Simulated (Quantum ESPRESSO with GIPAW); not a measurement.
# AlP: NMR parameters from first principles

Wanted: NMR shieldings for each site of AlP.

Main program and level: Quantum ESPRESSO with GIPAW 8.0dev (patched build); DFT, PBEsol, plane-wave PAW (pslibrary 1.0.0 recipes), scalar-relativistic, GIPAW; a patched development version of the program.

The database entry behind the starting cell differs from later determinations by our own check (0.1 to 0.3 % short, probably kX units), so it need not match the best structure at ambient conditions.

### 1. Set-up

It takes space group F-43m (No. 216, cubic). The conventional cell has a = 5.451 Å, b = 5.451 Å, c = 5.451 Å, α = 90.00°, β = 90.00°, γ = 90.00°. Nearest to P lie 4 Al at 2.36 Å. Nearest to Al lie 4 P at 2.36 Å. Farther neighbours are not listed.

The cell is an entry of the Crystallography Open Database; it need not be the form that is stable at ambient conditions.

### 2. The SCF step

First the ground state. The response equations take the occupied wavefunctions as exact, so conv_thr is set much tighter than for an energy. No empty states are asked for: the response is solved without them. The mesh has a spacing of 0.19 Å⁻¹ at most. The PAW files were made with ld1.x from the pslibrary 1.0.0 recipes, with GIPAW reconstruction switched on.

scf.in reads:

```
&control
  calculation = 'scf'
  prefix = 'x'
  outdir = './tmp/'
  pseudo_dir = './'
/
&system
  ibrav = 0
  nat = 2
  ntyp = 2
  ecutwfc = 55
  ecutrho = 330
  nbnd = 4
/
&electrons
  conv_thr = 1.0d-10
  mixing_beta = 0.7
  electron_maxstep = 100
/
ATOMIC_SPECIES
  P 30.974 P.pbesol-n-kjpaw_psl.1.0.0-gipaw.UPF
  Al 26.982 Al.pbesol-n-kjpaw_psl.1.0.0-gipaw.UPF
CELL_PARAMETERS angstrom
  0.00000000 2.72550000 2.72550000
  2.72550000 0.00000000 2.72550000
  2.72550000 2.72550000 0.00000000
ATOMIC_POSITIONS crystal
  P 0.25000000 0.25000000 0.25000000
  Al 0.00000000 0.00000000 0.00000000
K_POINTS automatic
  11 11 11 0 0 0
```

Started as:

```bash
> mpirun -np 4 pw.x -nk 4 -in scf.in > scf.out
```

Output:

```text
using ibrav=0 with symmetry is DISCOURAGED, use correct ibrav instead

     bravais-lattice index     =            0
     lattice parameter (alat)  =       7.2838  a.u.
     unit-cell volume          =     273.2531 (a.u.)^3
     number of atoms/cell      =            2
     number of atomic types    =            2
     number of electrons       =         8.00
     number of Kohn-Sham states=            4
     kinetic-energy cutoff     =      55.0000  Ry
     charge density cutoff     =     330.0000  Ry
     scf convergence threshold =      1.0E-10
     mixing beta               =       0.7000
     number of iterations used =            8  plain     mixing
     Exchange-correlation= SLA-PW-PSX-PSC
                           (   1   4  10   8   0   0   0)
[...]
P                 5.00    30.97400     P ( 1.00)
     Al                3.00    26.98200     Al( 1.00)

     24 Sym. Ops. (no inversion) found
[...]
number of k points=    56
[...]
Dense  grid:    27581 G-vectors     FFT dimensions: (  45,  45,  45)

     Smooth grid:    15065 G-vectors     FFT dimensions: (  36,  36,  36)

     Initial potential from superposition of free atoms

     starting charge       7.9977, renormalised to       8.0000
     Starting wfcs are    8 randomized atomic wfcs

     Self-consistent Calculation

     iteration #  1     ecut=    55.00 Ry     beta= 0.70
     Davidson diagonalization with overlap
     ethr =  1.00E-02,  avg # of iterations =  1.9

     total energy              =     -92.91607113 Ry
     estimated scf accuracy    <       0.08356973 Ry

     iteration #  2     ecut=    55.00 Ry     beta= 0.70
     Davidson diagonalization with overlap
     ethr =  1.04E-03,  avg # of iterations =  2.6

     total energy              =     -92.94560799 Ry
     estimated scf accuracy    <       0.00847939 Ry

     iteration #  3     ecut=    55.00 Ry     beta= 0.70
     Davidson diagonalization with overlap
     ethr =  1.06E-04,  avg # of iterations =  2.6

     total energy              =     -92.94683856 Ry
     estimated scf accuracy    <       0.00123983 Ry

[...]
total energy              =     -92.94739757 Ry
[...]
iteration # 12     ecut=    55.00 Ry     beta= 0.70
     Davidson diagonalization with overlap
     ethr =  3.92E-11,  avg # of iterations =  4.9

     total energy              =     -92.94739758 Ry
     estimated scf accuracy    <          4.4E-10 Ry

     iteration # 13     ecut=    55.00 Ry     beta= 0.70
     Davidson diagonalization with overlap
     ethr =  5.45E-12,  avg # of iterations =  2.3

     End of self-consistent calculation
     [one-electron energies left out]

!    total energy              =     -92.94739758 Ry
     total all-electron energy =     -1167.825797 Ry
     estimated scf accuracy    <          3.0E-11 Ry

     The total energy is the sum of the following terms:
     one-electron contribution =       4.21881903 Ry
     hartree contribution      =       1.80978638 Ry
     xc contribution           =      -6.94520992 Ry
     ewald contribution        =     -17.46871052 Ry
     one-center paw contrib.   =     -74.56208255 Ry

     convergence has been achieved in  13 iterations
[...]
JOB DONE.
```

The job ended after 6.8 s (4 MPI ranks of Arm Neoverse V2, shared host; peak memory 0.4 GiB).

It converged in 13 cycles to an estimated accuracy of 3e-11 Ry, on 56 irreducible k-points.

### 3. Shieldings

The job finds the current that a weak uniform field induces (applied as a long wave, q_gipaw) and the field that this current makes at each nucleus. On atoms with p or d valence electrons much of the paramagnetic part arises close to the nucleus, where the PAW partial waves rebuild the true states. pawproj makes the reconstruction use the PAW data sets' own projectors.

nmr.in reads:

```
&inputgipaw
  job = 'nmr'
  prefix = 'x'
  tmp_dir = './tmp/'
  restart_mode = 'from_scratch'
  verbosity = 'low'
  q_gipaw = 0.01
  spline_ps = .true.
  conv_threshold = 1.0d-11
  use_nmr_macroscopic_shape = .false.
  pawproj(1) = .true.
  pawproj(2) = .true.
/
```

Started as:

```bash
> mpirun -np 4 gipaw.x -in nmr.in > nmr.out
```

Output:

```text
[banner, memory and clock lines left out]
[a note of our patched build left out]

     Parallelizing q-star over 1 images

     IMPORTANT: XC functional enforced from input :
     Exchange-correlation= PBESOL
                           (   1   4  10   8   0   0   0)
     Any further DFT definition will be discarded
     Please, verify this is what you really want

[...]
alpha_pv=     23.1179 eV

     spline_ps is .false., expect some extrapolation errors

     q-space interpolation up to    66.00 Rydberg

     GIPAW job: nmr
     NMR macroscopic correction: no
[...]
Computing the magnetic susceptibility     isolve=0    ethr=  0.1000E-10
     Starting from scratch
     k-point #    1 of    56      pool #  1    cpu time:       0.6
[...]
End of magnetic susceptibility calculation

     f-sum rule (1st term):
            -8.3900         -0.0000          0.0000
             0.0000         -8.3900         -0.0000
            -0.0000         -0.0000         -8.3900

     f-sum rule (2nd term):
            -0.0866          0.0000         -0.0000
            -0.0000         -0.0866         -0.0000
             0.0000         -0.0000         -0.0866

     f-sum rule (should be    -8.4716):
            -8.4766         -0.0000          0.0000
             0.0000         -8.4766         -0.0000
            -0.0000         -0.0000         -8.4766

[... susceptibilities left out ...]
     Contributions to the NMR chemical shifts: -------------------------------

     Macroscopic shape contribution in ppm:                    0.00
             0.0000          0.0000          0.0000
             0.0000          0.0000          0.0000
             0.0000          0.0000          0.0000

     Core contribution in ppm:

     Atom  1  P   pos: (  0.353553  0.353553  0.353553)  core sigma:         907.87
     Atom  2  Al  pos: (  0.000000  0.000000  0.000000)  core sigma:         765.91

     Bare contribution in ppm:

     Atom  1  P   pos: (  0.353553  0.353553  0.353553)  bare sigma:          10.96
[...]
Atom  2  Al  pos: (  0.000000  0.000000  0.000000)  bare sigma:         -18.57
[...]
Diamagnetic contribution in ppm:

     Atom  1  P   pos: (  0.353553  0.353553  0.353553)  dia sigma:          -2.60
[...]
Atom  2  Al  pos: (  0.000000  0.000000  0.000000)  dia sigma:           2.29
[...]
Paramagnetic contribution in ppm:

     Atom  1  P   pos: (  0.353553  0.353553  0.353553)  para sigma:        -528.44
[...]
Atom  2  Al  pos: (  0.000000  0.000000  0.000000)  para sigma:        -344.62
[...]
Paramagnetic US occ-occ contribution in ppm:

     Atom  1  P   pos: (  0.353553  0.353553  0.353553)  para_oo sigma:          -0.73
[...]
Atom  2  Al  pos: (  0.000000  0.000000  0.000000)  para_oo sigma:          -1.31
[...]
Paramagnetic US L_R Q_R contribution in ppm:

     Atom  1  P   pos: (  0.353553  0.353553  0.353553)  para_lq sigma:          74.96
[...]
Atom  2  Al  pos: (  0.000000  0.000000  0.000000)  para_lq sigma:           8.94
[...]
Total NMR chemical shifts in ppm: ---------------------------------------
     (adopting the Simpson convention for anisotropy and asymmetry)-----------

     Atom  1  P   pos: (  0.353553  0.353553  0.353553)  Total sigma:         462.02
           462.0246          0.0000         -0.0000
            -0.0000        462.0246          0.0000
            -0.0000          0.0000        462.0246

     P       1    anisotropy:      0.00    eta:    0.0000
[...]
Atom  2  Al  pos: (  0.000000  0.000000  0.000000)  Total sigma:         412.63
           412.6347          0.0000         -0.0000
             0.0000        412.6347         -0.0000
            -0.0000         -0.0000        412.6347

     Al      2    anisotropy:      0.00    eta:    0.0000
[...]
```

It took 42 s on 4 MPI ranks; peak memory 0.27 GiB; 2.8 min of CPU time.

The f-sum rule is met to 0.0050 of 8.5 (0.06 %). Converged shieldings require that this miss be small, but a small miss does not prove them.

From the symmetric part of each tensor, with principal values σ11 ≤ σ22 ≤ σ33: σ_iso is their mean, the span is σ33 − σ11 and the skew 3(σ_iso − σ22)/span. (gipaw.x prints an anisotropy in another convention.)

```tsv
site	atom no.	atoms in cell	σ_iso (ppm)	span (ppm)	skew
P	1	1	462.0	0.0	-
Al	2	1	412.6	0.0	-
```

The macroscopic shape term is switched off. For a spherical sample the valence susceptibility of this run would add about 7 ppm to every site, a rough estimate, since the susceptibility converges slowly and lacks part of the PAW terms. Differences within the crystal don't depend on it, but shieldings of different compounds can't be compared to better than a few ppm without it.

P and Al sit on cubic site symmetry, where the tensor must be isotropic.

### 4. From shieldings to shifts

Covalently bonded atoms count as neighbours within 1.18 times the sum of their radii. Otherwise a cation's neighbours lie within 1.2 times its shortest bond (1.3 for large cations, each anion's radius taken off where they differ), and an anion's are the cations that count it.

```tsv
site	atom no.	atoms in cell	surroundings	bonds (Å)	σ_iso (ppm)
P	1	1	PAl4	2.360	462.0
Al	2	1	AlP4	2.360	412.6
```

### 5. What came out

```yaml
31p_shielding_without_shape_term: 462.0 ppm
27al_shielding_without_shape_term: 412.6 ppm
```

In words: 31P has one site (PAl4), with isotropic shielding 462.0 ppm (shape term left out). A shift needs a reference, δ = σ_ref − σ, fixed on measured compounds; for 31P of this kind at this level too few were at hand, or they scattered too widely about a line, so none is given. No sound run at another cutoff or mesh is at hand, so convergence rests on the f-sum rule and on experience with these files. This build of gipaw.x prints that it is not audited and that its numbers are no references by themselves. It also reports spline_ps as false although the input sets it; why was not traced.

[Banner, clock, file and message-heading lines were taken out of the pw.x and gipaw.x logs.]

[Logs are printed without paths, hosts, clocks, repeated set-up lines and the standing remarks that a program may print on its own settings, such as how far it seeks lower states.]

[Hosts, paths, dates, database ids (printed as entryN), source tags and the programs' standing remarks are cut or masked in the printed files.]

[Where no reference line passes its bar on scatter, no shift is given, so a measured shift of this compound may stand uncompared.]
